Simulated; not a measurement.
# Charge state 0 of B_Al in AlN (F-43m), part 2 of 2

Aim: the structure, spin and electronic states of B_Al in AlN (F-43m) with charge 0. The model is a cell of 54 host atoms with 1 Al taken out and 1 B put in.

Plane-wave PAW DFT, r2SCAN; relaxation and single points of a defect supercell.

So far: Set-up; Relaxation, r2SCAN.

**3. Levels and charges at this geometry**

Level of this step: plane-wave PAW DFT, r2SCAN; single point of a neutral defect supercell on the structure relaxed with r2SCAN; PAW set soft_1.

The relaxed structure is kept and the sampling changed to a 2×2×2 shifted mesh. This run also reports how far each state near the gap is spread.

The sampling is now a 2×2×2 shifted mesh.

File q0.point/input.yaml:

```yaml
crystal:
  checkpoint: "../q0.relax.run"
  host: checkpoint
basis:
  ecutwfc: 500
  xc_grid: 2
hamiltonian:
  xc: r2scan
  pseudopotentials: { kind: paw, paw: { folder: soft_1 } }
kpoints:
  mp_grid: { grid: [2, 2, 2], shift: [0.5, 0.5, 0.5] }
scf:
  occupations: { method: fermi_dirac, width: 0.01 }
  max_iter: 60
output:
  forces: true
  eigenvalues: true
  charged_corrections:
    epsilon: 4.64
    static_epsilon: 8.51
    defect_position: [0.333333, 0.666667, 0.666667]
  eigenstates: { localisation: true }
  populations: true
  band_densities: [{ bands: [v1, v1] }, { bands: [c1, c1] }]
  write_density: true
  write_potential: true
  volumetric_format: npy
  elf: true
checkpoint:
  read: "../q0.relax.run"
  write: "../q0.point.run"
  compress: false
  write_wavefunctions: false
  write_every: 100000
```

The run is started by

```console
$ dft run input.yaml --threads 4 --pin off --max-ram 7536MiB --backend cpu --events-out ev --progress --plain --runs-dir out
```

Numbers of over 12 decimals in the logs are rounded to 6 here.

The log of the run:

```text
[...]
crystal.checkpoint: the structure is that of <dir>, a `relax` run, at its step 6: its result, under r2scan at a charge of 0 e; 54 atoms read, 0 with a starting moment; crystal.structure_sha256 for this input is
[...]
Crystal: 54 atoms, lattice volume = 563.102 Å³
Basis set: ecut = 500 eV, 14331 PW (Γ), exchange–correlation on 144×144×144 points (8 copies of the dense FFT grid, shifted against one another)
Bands: 162, of which v1, the nominal top of the filled ones, is band 108 counted from 1 (107 counted from 0)
Symmetry: 1 space group operations
[...]
k-points: 4 of 8 (time reversal used)
[...]
Stability of the state it starts from, as read at its close in the unpolarized treatment: not read negative (Ritz values of 1 − χ₀K, real part plus size of imaginary part, from 0.95 to 1.3, by its mixing steps under no symmetry)
[...]
SCF iter   7: F=-24681.251148 eV  HF=-24681.251148 eV  |F-HF|=1.76e-9  |Δ(HF+E_count)|=   9.52e-9  Δρ=1.45e-6  dr2=7.74e-9  dr2_τ=9.04e-10  ethr=4.63e-11  ⟨swp⟩=12.0  Hψ=4066  notcnv=0
SCF 1 converged in 7 iterations: F = -24681.251148 eV  dr2 = 7.74e-9
[...]
SCF converged after 7 iterations
Free energy (F): -24681.251148 eV
[...]
Internal energy: -24681.251148 eV  (E = F + TS)
E sigma→0 (E₀):  -24681.251148 eV
Fermi energy:    8.760225 eV
[...]
--- Forces (eV/Å), atoms counted from 1 ---
  atom   1  Al     0.03991470     0.03567665     0.03758594
  atom   2  N     -0.03742965    -0.03724341    -0.04147536
  [... 15 atoms left out ...]
  atom  18  N     -0.09658100    -0.05040826    -0.04363018
  [... 2 atoms left out ...]
  atom  21  Al     0.02892350     0.03790406     0.04567937
  [... 1 atom left out ...]
  atom  23  Al     0.03586403     0.05605682     0.03736211
  [... 6 atoms left out ...]
  atom  30  N     -0.05597788    -0.09733625    -0.04980137
  [... 2 atoms left out ...]
  atom  33  Al     0.03620799     0.03723469     0.05666505
  atom  34  N     -0.04676374    -0.04862344    -0.09850365
  atom  35  B      0.06558647     0.05857462     0.05953702
  atom  36  N     -0.00024395     0.00068378     0.00580743
  [... 14 atoms left out ...]
  atom  51  Al     0.03632386     0.02834969     0.04617310
  [... 1 atom left out ...]
  atom  53  Al     0.05406447     0.03700239     0.03740372
  [... 1 atom left out ...]
  max |Σ_I F_I| component: 3.31e-3 eV/Å
--- Band table (eV) ---
[...]
[... further k-points left out ...]
--- Löwdin populations: 54 sites ---
  site symbol       q [e]
     0     Al      1.8897
     1      N      6.0485
  [... 15 atoms left out ...]
    17      N      5.8499
  [... 2 atoms left out ...]
    20     Al      1.8968
  [... 1 atom left out ...]
    22     Al      1.8972
  [... 6 atoms left out ...]
    29      N      5.8495
  [... 2 atoms left out ...]
    32     Al      1.8971
    33      N      5.8498
    34      B      2.6370
    35      N      5.8523
  [... 14 atoms left out ...]
    50     Al      1.8968
  [... 1 atom left out ...]
    52     Al      1.8972
  [... 1 atom left out ...]
  spilling = 0.007754 (of n_electrons = 216.000000)
--- Band densities, each state counted as filled ---
  window                                       electrons  max residual (eV)  cut levels
  bands: [v1, v1]                               2.000000             3.3e-9           1
  bands: [c1, c1]                               2.000000             1.6e-4           1
```

Run time: 45 s. Hardware: 4 threads of Arm Neoverse V1, shared host; peak memory 2.5 GiB.

Under r2SCAN at a 2×2×2 shifted mesh the largest force component on this structure is 0.10 eV/Å.

From eigenstates.tsv, first k-point; energies on the run's zero. The participation number counts the atoms that a state is spread over, of 54; bands count from 0.

| spin | band | energy (eV) | occupation | participation | largest share on | share |
| --- | --- | --- | --- | --- | --- | --- |
| both | 102 | 6.273 | 2.00 | 26.6 | N40 | 0.09 |
| both | 103 | 6.311 | 2.00 | 24.4 | N34 | 0.09 |
| both | 104 | 6.379 | 2.00 | 30.6 | N36 | 0.08 |
| both | 105 | 6.379 | 2.00 | 30.6 | N36 | 0.08 |
| both | 106 | 6.605 | 2.00 | 31.1 | N36 | 0.06 |
| both | 107 | 6.606 | 2.00 | 31.1 | N36 | 0.06 |
| both | 108 | 11.658 | 0.00 | 49.9 | Al21 | 0.03 |
| both | 109 | 11.658 | 0.00 | 49.9 | Al51 | 0.03 |
| both | 110 | 11.695 | 0.00 | 46.3 | Al37 | 0.03 |
| both | 111 | 11.734 | 0.00 | 47.7 | N36 | 0.04 |
| both | 112 | 12.378 | 0.00 | 48.4 | Al23 | 0.03 |

Under r2SCAN at the first k-point of a 2×2×2 shifted mesh, the highest filled state is spread over 31 of 54 atoms, and the lowest empty one, 5.05 eV above it, is spread over 50 of 54 atoms.

Löwdin populations of the atoms near the centre, and their excess over far atoms of the same element, which can also hold differences between inequivalent host sites (the log counts sites from 0):

| atom | distance from the centre (Å) | electrons | excess |
| --- | --- | --- | --- |
| B35 | 0.00 | 2.637 | - |
| N34 | 1.69 | 5.850 | -0.191 |
| N30 | 1.69 | 5.850 | -0.191 |
| N18 | 1.70 | 5.850 | -0.191 |
| N36 | 1.70 | 5.852 | -0.189 |
| Al53 | 3.05 | 1.897 | 0.004 |
| Al51 | 3.05 | 1.897 | 0.004 |
| Al23 | 3.05 | 1.897 | 0.004 |

Smooth density of the highest filled band in the ac plane at fractional y = 0.667, through the centre, with atoms of Al and B within 0.45 Å of it.

Ten steps, logarithmic in the rise over the least value, from '_' (0.01 × 1e-2 Å⁻³) to '@' (3.98 × 1e-2 Å⁻³), each cell a mean:
```
____....::--::....______..::::::________..::::::::__
======::..____::======::..______..----::..________::
++****++--....--++####++--..____::==++++==::____..--
++##%%%%**--::--**##%%##**==..__..==++****==::....--
==##@@@@%%**--::==##@@@@%%**==....::++####**==::..::
::==##@@@@%%++::::==##@@@@%%**--....::++####**==::..
__..==##%%%%**++::..--##@@%%##++..____--++##**++--__
____::==******++--::..==**##**++..____..--++++++--__
____..::--====----==--..--++++==..____....::----::__
----::..........==**++--::::::....------......____::
++++++--..____::++####**==::..__::==++++==::..__..--
++**##++==::__::==##@@@@##++--..::==**##**==::....::
==**####**==::..--++%%@@@@##++::..--++####**++--..::
::--**####++--....::++%%@@%%**==....--++####**++::..
__..--******==::____::++######++..____::++####**--__
____..--++++==::____..::==++++==..____..--++++++--__
..__....::--::..__..__..::----::..____....::----::__
====--..______..::----::......__..------..........::
++**++==::____..==++++==--..____::==++++==::____..--
++####**==::__..==**##**++--..__::==**##**==::....--
==**####**==::..--++##%%##++--....--++##%%**++::..::
::--**####++--....--++####**++::__..::++####**==::..
____--++##**++::__....==****++--______..++****++--__
____..--++++==::______..--====--..______::==++==--__
```
Columns run along a (9.3 Å), rows up along c (9.3 Å). Atoms in or near the plane, at fractional coordinates: Al at (0.01, 0.00), Al at (0.00, 0.33), Al at (0.01, 0.67), Al at (0.33, 0.00), Al at (0.33, 0.34), B at (0.33, 0.67), Al at (0.67, 0.00), Al at (0.66, 0.34), Al at (0.66, 0.67).

Smooth density of the lowest empty band in the ac plane at fractional y = 0.667, through the centre, with atoms of Al and B within 0.45 Å of it.

Ten steps, logarithmic in the rise over the least value, from '0' (0.02 × 1e-2 Å⁻³) to '9' (1.15 × 1e-2 Å⁻³), each cell a mean:
```
22677776416899987427899997
73578887636899999746899999
85467888755789999865799999
86567787765678999864589999
86666778766667899875567999
76676678865665788765656788
54566568875565455544666555
02566678877776652025677762
22567778888877776326788886
64677777877888887646889998
75567777765677888755789998
76567777665667787765678998
76556677666666777766567898
76555566656665566655555788
44566653324666543345665555
04777775105788874026777762
24788888526899998536888886
64789998755899999756889998
75688998865789999865788998
76568898875578999875678898
76556788776567899866667888
66655677765555678765665677
44566544434665544434566544
03567763015777763026778762
```
Columns run along a (9.3 Å), rows up along c (9.3 Å). Atoms in or near the plane, at fractional coordinates: Al at (0.01, 0.00), Al at (0.00, 0.33), Al at (0.01, 0.67), Al at (0.33, 0.00), Al at (0.33, 0.34), B at (0.33, 0.67), Al at (0.67, 0.00), Al at (0.66, 0.34), Al at (0.66, 0.67).

Electrostatic potential energy in the ac plane at fractional y = 0.667, through the centre, with atoms of Al and B within 0.45 Å of it. With pseudopotentials it is smooth inside the atoms' cores, unlike the true potential.

Values in eV, 13 rows by 16 columns, each cell a mean:
```
 6 -5  5  8 -1  4 -2  1  8  2  0  2 -4  8  6 -3
 2  1  7 10  9  4  0  5  9  9  6  1  3  8  9  7
 6  0 -2  8  7  8 -3  0  7  2  4  5 -3  6  5  1
 0  0 -2  3 -7 -7 -2 -2  4 -5  3 -1  2  5 -2  0
11 -4  6  9 -2 -9 -7  7  9 -1  7  5 -1  9  4  0
-2 -3  6 10 10  3  0  8 11  8  1 -3  0  8  9  5
 7  1  6  7  6  7 -3 -1  8  6  7  5  1  8  7  7
-1  0  1  1 -4 -1  0  0  4 -5 -2  0 -1  3 -2 -3
11 -3  7  5 -1 13 -1  4  7 -3 11  4  0  8  0  5
-1 -5  5  9  3 -2 -5  1  8  5 -2 -3 -2  8  8  0
 7  3  8  9  9  8  4  6  9  8  8  6  5  9  9  9
 2 -2  0  4 -2  1  1 -3  5 -2 -1  3 -4  4  2 -2
 6 -1  6  2  0  8 -2  5  6 -4  9  1  2  7 -1  3
```
Columns run along a (9.3 Å; values clipped at the 3rd and 97th percentile), rows up along c (9.3 Å). Atoms in or near the plane, at fractional coordinates: Al at (0.01, 0.00), Al at (0.00, 0.33), Al at (0.01, 0.67), Al at (0.33, 0.00), Al at (0.33, 0.34), B at (0.33, 0.67), Al at (0.67, 0.00), Al at (0.66, 0.34), Al at (0.66, 0.67).

From the caveats of place-levels on the r2SCAN run of this state at a 2×2×2 shifted mesh, each cut to its opening words:

- charge 0: its alignment with the host at atomic sites is doubtful: the mean over the far sites moves by -0.1206 eV from their farther parts to their nearer, more than [...]

**4. Results**

| Quantity | Value |
| --- | --- |
| charge | 0 |
| total moment | none, the run has no spin polarisation |
| energy gained in the first finished relaxation of this state as set up | 2.65 eV, from the randomly displaced start |
| largest displacement from the ideal sites | 0.20 Å |
| neighbours of B35 | N 1.69, N 1.69, N 1.69, N 1.70, Al 3.05, Al 3.05, Al 3.05, Al 3.05, Al 3.05, Al 3.05, Al 3.05, Al 3.05, Al 3.05, Al 3.05 Å |
| move of B35 off its site | 0.01 Å |
| highest filled state at the first k-point | spread over 31 of 54 atoms |
| lowest empty state at the first k-point | 5.05 eV above it, spread over 50 of 54 atoms |

What this shows: At charge 0 the cell relaxes by 2.65 eV from its start (a figure that depends in part on that start) in its first finished relaxation; after the last one (r2SCAN) atoms stand up to 0.20 Å from the ideal sites; at the first k-point the highest filled state is spread over 31 of 54 atoms and the lowest empty one lies 5.05 eV above it. place-levels (r2SCAN) holds charge 0 at 0 μB, and puts (+1/0) at 0.33 eV and (0/−1) at 4.70 eV (with band filling) above the valence top, with a gap of 3.92 eV. The energy fell by 2.645 eV from the randomly displaced start; against the sites as typed, N30 ends farthest off, by 0.20 Å, once the mean shift is taken out. What this leaves open: r2SCAN makes the gap too small and tends to spread out bound carriers.

[Logs are printed without paths, hosts, clocks, repeated set-up lines and the standing remarks that a program may print on its own settings, such as how far it seeks lower states.]

[Hosts, paths, dates, database ids (printed as entryN), source tags and the programs' standing remarks are cut or masked in the printed files.]

[A defect's name tells the site on which it was built; relaxed atoms can leave that site.]

[For some hosts the program warned that the k-mesh of the response run may be too coarse for force constants and the static dielectric constant; such warnings are not shown here.]
